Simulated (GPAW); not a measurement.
# O K edge of AlWO4 (Cmmm): cell size and cost

How large a supercell does the O K edge of AlWO4 (Cmmm) need, and what does it cost? The absorber has 1 Al at 1.89 Å and 2 W at 2.01 Å (distorted trigonal planar, site symmetry m2m).

The runs were made apart and are set side by side; the one with the holes farthest apart serves as the reference. All curves get a further Gaussian of 1.5 eV full width, so that line shapes and meshes matter less.

### Step 1. Cost and result by level

| run | hole distance (Å) | k mesh | core time | raw zero (eV) | zero less the added terms (eV) | r.m.s. from the reference after the best shift (%) |
| --- | --- | --- | --- | --- | --- | --- |
| GPAW LDA, 12 atoms | 5.4 | 7×7×7 | 11 min | 534.8 | 525.9 | 3 |
| GPAW LDA, 30 atoms | 6.6 | 4×3×4 | 55 min | 534.7 | 525.9 | - |

Times are from shared hosts. The zero: total-energy differences, less 8.8 eV, the free-atom term for the hole's spin; LDA puts this hole about 4 eV below PBE, itself good to a few eV.

| E (eV) | GPAW LDA, 12 atoms | GPAW LDA, 30 atoms |
| --- | --- | --- |
| -2.00 | 0.01 | 0.00 |
| -1.25 | 0.06 | 0.05 |
| -0.50 | 0.30 | 0.24 |
| 0.25 | 0.61 | 0.54 |
| 1.00 | 0.65 | 0.64 |
| 1.75 | 0.50 | 0.52 |
| 2.50 | 0.40 | 0.41 |
| 3.25 | 0.73 | 0.72 |
| 4.00 | 1.41 | 1.40 |
| 4.75 | 1.44 | 1.45 |
| 5.50 | 1.06 | 1.05 |
| 6.25 | 1.01 | 0.99 |
| 7.00 | 1.19 | 1.18 |
| 7.75 | 1.44 | 1.43 |
| 8.50 | 1.74 | 1.70 |
| 9.25 | 1.91 | 1.92 |
| 10.00 | 1.95 | 2.04 |
| 10.75 | 1.98 | 2.03 |
| 11.50 | 1.80 | 1.80 |
| 12.25 | 1.33 | 1.33 |
| 13.00 | 0.88 | 0.89 |
| 13.75 | 0.65 | 0.65 |
| 14.50 | 0.55 | 0.55 |
| 15.25 | 0.48 | 0.48 |
| 16.00 | 0.43 | 0.43 |
| 16.75 | 0.42 | 0.41 |
| 17.50 | 0.45 | 0.44 |
| 18.25 | 0.50 | 0.50 |
| 19.00 | 0.56 | 0.56 |
| 19.75 | 0.58 | 0.60 |
| 20.50 | 0.59 | 0.61 |
| 21.25 | 0.57 | 0.60 |
| 22.00 | 0.55 | 0.58 |
| 22.75 | 0.53 | 0.55 |
| 23.50 | 0.51 | 0.52 |
| 24.25 | 0.50 | 0.50 |
| 25.00 | 0.51 | 0.51 |
| 25.75 | 0.53 | 0.52 |
| 26.50 | 0.56 | 0.55 |
| 27.25 | 0.60 | 0.58 |
| 28.00 | 0.65 | 0.63 |
| 28.75 | 0.74 | 0.71 |
| 29.50 | 0.87 | 0.84 |
| 30.25 | 1.02 | 1.00 |
| 31.00 | 1.17 | 1.16 |
| 31.75 | 1.28 | 1.30 |

### Step 2. Reading

The smallest cell differs from the reference by 3 % r.m.s. after a shift of 0.0 eV at 0.20 of its cost, so it already gives the shape. Its highest intensity below 16 eV lies at 10.6 eV against 10.4 eV. Whether the reference itself is converged wasn't tested.

 Lifetime broadening is put in by hand, and intensities beyond about 20 eV depend on it. Meshes are coarse enough for small ripples in AlWO4 (Cmmm). An odd electron count makes a spin-paired run metallic (right for a metal, not for a magnetic or distorted insulator) in AlWO4 (Cmmm) and AlWO4 (Cmmm). No gap over 0.35 eV is found on the unit cell's mesh (right for a metal, a fault of the functional for a small-gap or correlated insulator) in AlWO4 (Cmmm) and AlWO4 (Cmmm). Some cells keep the holes under 6.5 Å apart, so shapes are probably not fully converged. AlWO4 (Cmmm) and AlWO4 (Cmmm) have several inequivalent sites of the absorber; only the listed one is shown, while a measurement adds them all. The structures are entries of the Materials Project (computed), used as given.

Measured cost of this study's runs, whether or not they are used above (GPAW, LDA, AlWO4, cutoff 500 eV), on shared hosts:

| run | atoms | k-mesh | spectrum's k-mesh | empty bands | core hole | hardware | wall time |
| --- | --- | --- | --- | --- | --- | --- | --- |
| SCF | 6 | 6×6×9 | – | – | – | 4 MPI ranks of Arm Neoverse V2 | 13 s |
| SCF | 30 | 3×3×3 | – | – | – | 4 MPI ranks of Arm Neoverse V2 | 2.4 min |
| core-level spectrum | 30 | 3×3×3 | 4×3×4 | 204 | XCH | 4 MPI ranks of Arm Neoverse V2 | 14 min |
| SCF | 6 | 6×6×9 | – | – | – | 4 MPI ranks of Arm Neoverse V1 | 18 s |
| SCF | 12 | 6×6×6 | – | – | – | 4 MPI ranks of Arm Neoverse V1 | 62 s |
| core-level spectrum | 12 | 6×6×6 | 7×7×7 | 84 | XCH | 4 MPI ranks of Arm Neoverse V1 | 2.7 min |

[Hosts, paths, dates, database ids (printed as entryN), source tags and the programs' standing remarks are cut or masked in the printed files.]
